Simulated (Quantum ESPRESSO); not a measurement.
# HfS2 (P-3m1): potentials for phonons

Wanted: the same phonon run on HfS2 (P-3m1) at several levels.

Method: DFT LDA, scalar-relativistic, plane waves, PseudoDojo norm-conserving pseudopotentials, in Quantum ESPRESSO 7.5.

**Measured values to reproduce.**

“Stress-Tuned Optical Transitions in Layered 1T-MX2 (M=Hf, Zr, Sn; X=S, Se) Crystals” (2022, pmc:9565717) quotes from earlier work for HfS2, 1T layered (bulk crystal): lattice constant a (a, quoted experimental value) 3.63 Å [Literature value; measurement temperature not stated.]; lattice constant c (c, quoted experimental value) 5.86 Å [Literature value; measurement temperature not stated.].

For HfS2, 1T octahedral layered (bulk crystal), “Stress-Tuned Optical Transitions in Layered 1T-MX2 (M= Hf, Zr, Sn; X= S, Se) Crystals” (2022, arxiv:2210.12074) quotes earlier work: band gap (fundamental indirect gap, quoted from earlier experiment) 1.96 eV [Literature value; other experiments cited in the same table give 1.80 and 1.87 eV.].

“The effect of temperature and excitation energy on Raman scattering in bulk HfS2” (2022, arxiv:2212.05924) reports for HfS2, 1T, by Raman scattering, 1.96 eV excitation (CVT-grown single crystal with iodine transport agent, 300 K): Raman mode (Eg (in-plane) at Gamma) 260.8 cm⁻¹; Raman mode (A1g (out-of-plane) at Gamma) 337.4 cm⁻¹.

Most raw output is cut from this account.

**1. Set-up**

The structure is trigonal, space group P-3m1 (No. 164). Conventional cell: a = 3.640 Å, b = 3.640 Å, c = 6.056 Å, α = 90.00°, β = 90.00°, γ = 120.00°. Nearest to Hf lie 6 S at 2.54 Å. Nearest to S lie 3 Hf at 2.54 Å. Farther neighbours and most contacts between anions are not listed.

**2. A probe with smearing**

A cheap run with smearing and empty bands tells whether the crystal has a gap, which decides between fixed occupations and smearing later on.

Contents of probe.in:

```
 &control
    calculation='scf',
    prefix='x',
    outdir='./tmp',
    pseudo_dir='./pseudo',
    tprnfor=.true.,
    tstress=.true.,
    verbosity='high',
 /
 &system
    ibrav=4,
    celldm(1)=6.87796849,
    celldm(3)=1.66376956,
    nat=3,
    ntyp=2,
    ecutwfc=58.0,
    occupations='smearing',
    smearing='gaussian',
    degauss=0.01,
 /
 &electrons
    conv_thr=1.0d-07,
    mixing_beta=0.7,
    electron_maxstep=100,
 /
ATOMIC_SPECIES
 Hf    178.4900  Hf.upf
 S      32.0600  S.upf
ATOMIC_POSITIONS crystal
 Hf     0.000000000   0.000000000   0.000000000
 S      0.666666670   0.333333330   0.763952050
 S      0.333333330   0.666666670   0.236047950
K_POINTS automatic
 6 6 4 0 0 0
```

The run is started by

```
$ OMP_NUM_THREADS=1 mpirun -n 4 pw.x -nk 4 -in probe.in > probe.out
```

Run time: 5.2 s. Hardware: 4 MPI ranks of Arm Neoverse V2, shared host; 20 s of CPU time.

Read from the output:

| Item | Value |
| --- | --- |
| volume per atom | 23.16 Å³ |
| pressure | -4.536 GPa |
| gap on the k-mesh | 1.072 eV |

A gap of 1.1 eV opens on this mesh, so the crystal is taken as an insulator; the start stands at -4.5 GPa.

**3. Relaxing the cell and atoms**

The relaxation runs at a cutoff a fifth above that of the response, since stress converges more slowly with the basis than frequencies do. Forces and stress are brought to rest with tight thresholds.

Contents of relax.in:

```
 &control
    calculation='vc-relax',
    prefix='x',
    outdir='./tmp',
    pseudo_dir='./pseudo',
    tprnfor=.true.,
    tstress=.true.,
    forc_conv_thr=2.0d-05,
    etot_conv_thr=1.0d-07,
    nstep=40,
 /
 &system
    ibrav=4,
    celldm(1)=6.87796849,
    celldm(3)=1.66376956,
    nat=3,
    ntyp=2,
    ecutwfc=70,
    occupations='fixed',
    nbnd=14,
 /
 &electrons
    conv_thr=1.0d-11,
    mixing_beta=0.7,
    electron_maxstep=100,
 /
 &ions
 /
 &cell
    press_conv_thr=0.2,
 /
ATOMIC_SPECIES
 Hf    178.4900  Hf.upf
 S      32.0600  S.upf
ATOMIC_POSITIONS crystal
 Hf     0.000000000   0.000000000   0.000000000
 S      0.666666670   0.333333330   0.763952050
 S      0.333333330   0.666666670   0.236047950
K_POINTS automatic
 9 9 6 0 0 0
```

The run is started by

```
$ OMP_NUM_THREADS=1 mpirun -n 4 pw.x -nk 4 -in relax.in > relax.out
```

The job ended after 4.4 min (4 MPI ranks).

The steps of the relaxation:

| step | energy less that of the first step (eV) | largest force (eV/Å) | volume (Å³) |
| --- | --- | --- | --- |
| 1 | 0.0000 | 0.3014 | 69.47 |
| 2 | -0.0372 | 0.0442 | 67.85 |
| 3 | -0.0483 | 0.2713 | 66.51 |
| 4 | -0.0518 | 0.2588 | 66.14 |
| 5 | -0.0557 | 0.2027 | 65.80 |
| 6 | -0.0594 | 0.1118 | 65.35 |
| 7 | -0.0617 | 0.0175 | 64.82 |
| 8 | -0.0637 | 0.0281 | 64.41 |
| 9 | -0.0669 | 0.0672 | 63.82 |
| 10 | -0.0714 | 0.0961 | 63.04 |
| 11 | -0.0762 | 0.1090 | 62.00 |
| 12 | -0.0782 | 0.0804 | 61.54 |
| 13 | -0.0789 | 0.0372 | 61.80 |
| 14 | -0.0790 | 0.0031 | 61.92 |
| 15 | -0.0790 | 0.0003 | 61.92 |
| 16 | -0.0789 | 0.0003 | 61.92 |

| conventional cell, symmetrised | before | after | change |
| --- | --- | --- | --- |
| a (Å) | 3.640 | 3.549 | -2.5 % |
| b (Å) | 3.640 | 3.549 | -2.5 % |
| c (Å) | 6.056 | 5.675 | -6.3 % |
| volume (Å³/atom) | 23.16 | 20.64 | -10.9 % |

The atoms that moved most (Å, as changes of fractional coordinates times the final cell):

| atom | dx | dy | dz | length |
| --- | --- | --- | --- | --- |
| S2 | 0.000 | 0.000 | -0.102 | 0.102 |
| S3 | 0.000 | 0.000 | 0.102 | 0.102 |

The relaxed structure:

```
Hf S
1.0
     3.54941    0.00000    0.00000
    -1.77470    3.07388    0.00000
     0.00000    0.00000    5.67514
Hf S
1 2
Direct
  0.00000 0.00000 0.00000
  0.66667 0.33333 0.74598
  0.33333 0.66667 0.25402
```

The last row of the table of steps is pw.x's closing run on a basis chosen anew for the final cell, so its energy can jump.

This step gave:

* volume per atom: 20.64 Å³
* pressure: -0.005333 GPa
* gap on the k-mesh: 0.6542 eV

The volume changes by -10.9 % from the cell with which this run began.

**4. Ground state**

The response is built on this ground state, so it is converged far tighter than an energy would need. With a gap, occupations are fixed, which also allows the response to an electric field.

Contents of scf.in:

```
 &control
    calculation='scf',
    prefix='x',
    outdir='./tmp',
    pseudo_dir='./pseudo',
    tprnfor=.true.,
    tstress=.true.,
 /
 &system
    ibrav=4,
    celldm(1)=6.7074101,
    celldm(3)=1.59889783,
    nat=3,
    ntyp=2,
    ecutwfc=58.0,
    occupations='fixed',
    nbnd=14,
 /
 &electrons
    conv_thr=1.0d-12,
    mixing_beta=0.7,
    electron_maxstep=100,
 /
ATOMIC_SPECIES
 Hf    178.4900  Hf.upf
 S      32.0600  S.upf
ATOMIC_POSITIONS crystal
 Hf     0.000000000   0.000000000   0.000000000
 S      0.666666667   0.333333333   0.745975690
 S      0.333333333   0.666666667   0.254024310
K_POINTS automatic
 9 9 6 0 0 0
```

The run is started by

```
$ OMP_NUM_THREADS=1 mpirun -n 4 pw.x -nk 4 -in scf.in > scf.out
```

Wall time 19 s (4 MPI ranks).

Numbers from this step:

* pressure: -0.007667 GPa
* gap on the k-mesh: 0.6541 eV

The cell stands at -0.0077 GPa, close enough for phonons.

**5. Zone-centre response**

At q = 0 one unit cell holds all displacements; symmetry groups them into irreducible representations that are solved one by one. The response to a field gives ε∞ and the Born charges, which polar modes need.

Contents of ph.in:

```
phonons
 &inputph
    prefix='x',
    outdir='./tmp',
    fildyn='g.dyn',
    tr2_ph=1.0d-18,
    epsil=.true.,
 /
0.000000000000 0.000000000000 0.000000000000
```

The run is started by

```
$ OMP_NUM_THREADS=1 mpirun -n 4 ph.x -nk 4 -in ph.in > ph.out
```

It took 7.5 min on 4 MPI ranks.

This step gave:

```yaml
miss_of_the_charge_sum_rule: 0.09931 e
largest_acoustic_frequency_at_the_zone_centre_before_the_sum_rule: 0.5 cm⁻¹
highest_optical_zone_centre_mode_no_lo_to_term: 334.8 cm⁻¹
lowest_optical_zone_centre_mode: 154.7 cm⁻¹
mean_high_frequency_dielectric_constant: 10.74
largest_born_charge_in_size_third_of_the_trace: 5.407 e
```

Born charge (rows field, columns displacement), before the sum rule (e), principal values of the symmetric part by kind of site:

| atom | atoms with these values | low | middle | high | mean |
| --- | --- | --- | --- | --- | --- |
| Hf1 | 1 | 2.14 | 7.04 | 7.04 | 5.41 |
| S2 | 2 | -3.57 | -3.57 | -1.07 | -2.74 |

In full for S2:

```
-3.57  0.00  0.00
 0.00 -3.57  0.00
 0.00  0.00 -1.07
```

High-frequency dielectric tensor:

```
12.76  0.00  0.00
 0.00 12.76  0.00
 0.00  0.00  6.71
```

The acoustic modes at Γ come out as far as 0.5 cm⁻¹ from zero, where they should vanish, a small numerical error; the Born charges miss their sum rule by 0.099 e, too much: mesh or cutoff is short for the field response.

**6. Zone-centre analysis**

A rigid shift of the crystal must cost nothing, but grids and finite bases break this; the acoustic sum rule is imposed before the matrix is diagonalised again. With Born charges the intensities follow, and the static dielectric tensor.

Contents of dynmat.in:

```
 &input
    fildyn='g.dyn',
    asr='crystal',
    fileig='dynmat.eig',
    lperm=.true.,
 /
```

The run is started by

```
$ dynmat.x -in dynmat.in > dynmat.out
```

The job ended after 0.47 s (1 thread).

Read from the output:

- mean static dielectric constant: 34.49

Unit eigenvectors of the mass-weighted matrix after the sum rule; no LO-TO term. Modes at Γ, with each element's share of the kinetic energy:

| mode | frequency (cm⁻¹) | symmetry | Hf % | S % |
| --- | --- | --- | --- | --- |
| 1 | 0.0 | acoustic | 74 | 26 |
| 2 | 0.0 | acoustic | 74 | 26 |
| 3 | 0.0 | acoustic | 74 | 26 |
| 4 | 154.7 | Eu | 26 | 74 |
| 5 | 154.7 | Eu | 26 | 74 |
| 6 | 265.0 | Eg | 0 | 100 |
| 7 | 265.0 | Eg | 0 | 100 |
| 8 | 308.7 | A2u | 26 | 74 |
| 9 | 334.8 | A1g | 0 | 100 |

Displacements in mode 4 (154.7 cm⁻¹), the largest set to 1:
```
Hf1  0.16 -0.36  0.00
S2  -0.45  1.00  0.00
S3  -0.45  1.00  0.00
```

Displacements in mode 9 (334.8 cm⁻¹), the largest set to 1:
```
Hf1  0.00  0.00  0.00
S2   0.00  0.00  1.00
S3   0.00  0.00 -1.00
```

Degenerate modes summed, no LO-TO term. Infrared lines, with heights relative to the strongest:

| position (cm⁻¹) | lines merged | label | IR intensity, relative |
| --- | --- | --- | --- |
| 155 | 2 | Eu | 100 |
| 265 | 2 | Eg | 0.0 |
| 309 | 1 | A2u | 4.6 |
| 335 | 1 | A1g | 0.0 |

Static dielectric tensor (ions relaxed, fixed cell):

```
47.98  0.00  0.00
 0.00 47.98  0.00
 0.00  0.00  7.52
```

The rule moves no optical mode by more than 0.1 cm⁻¹.

**7. Modes along a direction of q (1 0 0)**

A longitudinal polar mode sets up a macroscopic field that stiffens it; the term hangs on the direction from which q goes to zero.

Contents of dynmat.in:

```
 &input
    fildyn='g.dyn',
    asr='crystal',
    fileig='dynmat.eig',
    q(1)=1.0,
    q(2)=0.0,
    q(3)=0.0,
 /
```

The run is started by

```
$ dynmat.x -in dynmat.in > dynmat.out
```

The job ended after 0.46 s (1 thread).

Numbers from this step:

```
highest mode moved by the LO-TO term : 300.1 cm⁻¹
```

Zone-centre frequencies as printed; negative means imaginary. Modes:

| mode | frequency (cm⁻¹) |
| --- | --- |
| 1 | 0 |
| 2 | 0 |
| 3 | 0 |
| 4 | 154.7 |
| 5 | 265 |
| 6 | 265 |
| 7 | 300.1 |
| 8 | 308.7 |
| 9 | 334.8 |

The field moves one mode, from 155 to 300 cm⁻¹; the others stay.

**8. Modes along a direction of q (0 0 1)**

Contents of dynmat.in:

```
 &input
    fildyn='g.dyn',
    asr='crystal',
    fileig='dynmat.eig',
    q(1)=0.0,
    q(2)=0.0,
    q(3)=1.0,
 /
```

The run is started by

```
$ dynmat.x -in dynmat.in > dynmat.out
```

It took 0.46 s on 1 thread.

Numbers from this step:

| Property | Result |
| --- | --- |
| highest mode moved by the LO-TO term | 326.8 cm⁻¹ |

Zone-centre frequencies as printed; negative means imaginary. Modes:

| mode | frequency (cm⁻¹) |
| --- | --- |
| 1 | 0 |
| 2 | 0 |
| 3 | 0 |
| 4 | 154.7 |
| 5 | 154.7 |
| 6 | 265 |
| 7 | 265 |
| 8 | 326.8 |
| 9 | 334.8 |

The field moves one mode, from 309 to 327 cm⁻¹; the others stay.

**9. The LO-TO splitting (1 1 1)**

Contents of dynmat.in:

```
 &input
    fildyn='g.dyn',
    asr='crystal',
    fileig='dynmat.eig',
    q(1)=1.0,
    q(2)=1.0,
    q(3)=1.0,
 /
```

The run is started by

```
$ dynmat.x -in dynmat.in > dynmat.out
```

The job ended after 0.46 s (1 thread).

Numbers from this step:

| Property | Result |
| --- | --- |
| highest mode moved by the LO-TO term | 320.1 cm⁻¹ |

Zone-centre frequencies as printed; negative means imaginary. Modes:

| mode | frequency (cm⁻¹) |
| --- | --- |
| 1 | 0 |
| 2 | 0 |
| 3 | 0 |
| 4 | 154.7 |
| 5 | 265 |
| 6 | 265 |
| 7 | 267.4 |
| 8 | 320.1 |
| 9 | 334.8 |

The field moves 2 modes; the highest of them now lies at 320 cm⁻¹, where the highest that moved away lay at 309.

**10. Relaxation, LDA, JTH PAW**

Each level has its own equilibrium cell, and frequencies belong to that cell.

The potential files change with the level, under the same file names as before.

This step: DFT LDA, scalar-relativistic, plane waves, JTH PAW pseudopotentials (Quantum ESPRESSO 7.5).

Changes to relax.in since step 3:

```diff
@@ -13,7 +13,8 @@
     ibrav=4,
-    celldm(1)=6.87796849,
-    celldm(3)=1.66376956,
+    celldm(1)=6.7074101,
+    celldm(3)=1.59889783,
     nat=3,
     ntyp=2,
-    ecutwfc=70,
+    ecutwfc=48,
+    ecutrho=240.0,
     occupations='fixed',
@@ -36,5 +37,5 @@
  Hf     0.000000000   0.000000000   0.000000000
- S      0.666666670   0.333333330   0.763952050
- S      0.333333330   0.666666670   0.236047950
+ S      0.666666667   0.333333333   0.745975690
+ S      0.333333333   0.666666667   0.254024310
 K_POINTS automatic
- 9 9 6 0 0 0
+ 12 12 6 0 0 0
```

The run is started by

```
$ OMP_NUM_THREADS=1 mpirun -n 4 pw.x -nk 4 -in relax.in > relax.out
```

Elapsed: 2.6 min, on 4 MPI ranks; 10 min of CPU time.

Step by step:

| step | energy less that of the first step (eV) | largest force (eV/Å) | pressure (GPa) | volume (Å³) |
| --- | --- | --- | --- | --- |
| 1 | 0.0000 | 0.0641 | 0.44 | 61.92 |
| 2 | -0.0003 | 0.0180 | 0.10 | 62.06 |
| 3 | -0.0004 | 0.0039 | -0.01 | 62.10 |
| 4 | -0.0004 | 0.0029 | -0.02 | 62.10 |
| 5 | -0.0004 | 0.0026 | -0.02 | 62.09 |
| 6 | -0.0004 | 0.0026 | -0.02 | 62.09 |
| 7 | -0.0004 | 0.0026 | -0.02 | 62.08 |
| 8 | -0.0004 | 0.0025 | -0.02 | 62.06 |
| 9 | -0.0004 | 0.0023 | -0.01 | 62.03 |
| 10 | -0.0004 | 0.0018 | -0.01 | 62.01 |
| 11 | -0.0004 | 0.0014 | 0.00 | 62.00 |
| 12 | -0.0004 | 0.0003 | 0.00 | 61.99 |
| 13 | -0.0004 | 0.0002 | 0.00 | 61.99 |

| conventional cell, symmetrised | before | after | change |
| --- | --- | --- | --- |
| a (Å) | 3.549 | 3.553 | +0.1 % |
| b (Å) | 3.549 | 3.553 | +0.1 % |
| c (Å) | 5.675 | 5.669 | -0.1 % |
| volume (Å³/atom) | 20.64 | 20.66 | +0.1 % |

Final coordinates:

```xyz
3
Lattice="3.5534 0.0000 0.0000 -1.7767 3.0773 0.0000 0.0000 0.0000 5.6692" Properties=species:S:1:pos:R:3 pbc="T T T"
Hf    0.0000    0.0000    0.0000
S     1.7767    1.0258    4.2247
S     0.0000    2.0515    1.4445
```

This step gave:

```yaml
volume_per_atom: 20.66 Å³
pressure: 6.67e-4 GPa
gap_on_the_k_mesh: 0.5959 eV
```

**11. Ground state, LDA, JTH PAW**

Contents of scf.in:

```
 &control
    calculation='scf',
    prefix='x',
    outdir='./tmp',
    pseudo_dir='./pseudo',
    tprnfor=.true.,
    tstress=.true.,
 /
 &system
    ibrav=4,
    celldm(1)=6.71491793,
    celldm(3)=1.59542601,
    nat=3,
    ntyp=2,
    ecutwfc=40.0,
    ecutrho=200.0,
    occupations='fixed',
    nbnd=14,
 /
 &electrons
    conv_thr=1.0d-12,
    mixing_beta=0.7,
    electron_maxstep=100,
 /
ATOMIC_SPECIES
 Hf    178.4900  Hf.upf
 S      32.0600  S.upf
ATOMIC_POSITIONS crystal
 Hf     0.000000000   0.000000000   0.000000000
 S      0.666666667   0.333333333   0.745208164
 S      0.333333333   0.666666667   0.254791836
K_POINTS automatic
 9 9 6 0 0 0
```

The run is started by

```
$ OMP_NUM_THREADS=1 mpirun -n 4 pw.x -nk 4 -in scf.in > scf.out
```

The job ended after 9.8 s (4 MPI ranks; 39 s of CPU time).

Numbers from this step:

```yaml
pressure: -0.002000 GPa
gap_on_the_k_mesh: 0.6350 eV
```

**12. Linear response at Γ, LDA, JTH PAW**

It starts from a fresh copy of the ground state of step 11.

ph.in is that of step 5.

The run is started by

```
$ OMP_NUM_THREADS=1 mpirun -n 4 ph.x -nk 4 -in ph.in > ph.out
```

It took 5.7 min on 4 MPI ranks; 23 min of CPU time.

This step gave:

- miss of the charge sum rule: 0.1044 e
- largest acoustic frequency at the zone centre before the sum rule: 0.75 cm⁻¹
- highest optical zone-centre mode (no LO-TO term): 335.1 cm⁻¹
- lowest optical zone-centre mode: 158.0 cm⁻¹
- mean high-frequency dielectric constant: 10.81
- largest Born charge in size (third of the trace): 5.401 e

(Part 1 of 2 ends here.)

[Host names and launcher messages were left out of these logs when they were recorded.]

[Logs are printed without paths, hosts, clocks, repeated set-up lines and the standing remarks that a program may print on its own settings, such as how far it seeks lower states.]

[Hosts, paths, dates, database ids (printed as entryN), source tags and the programs' standing remarks are cut or masked in the printed files.]
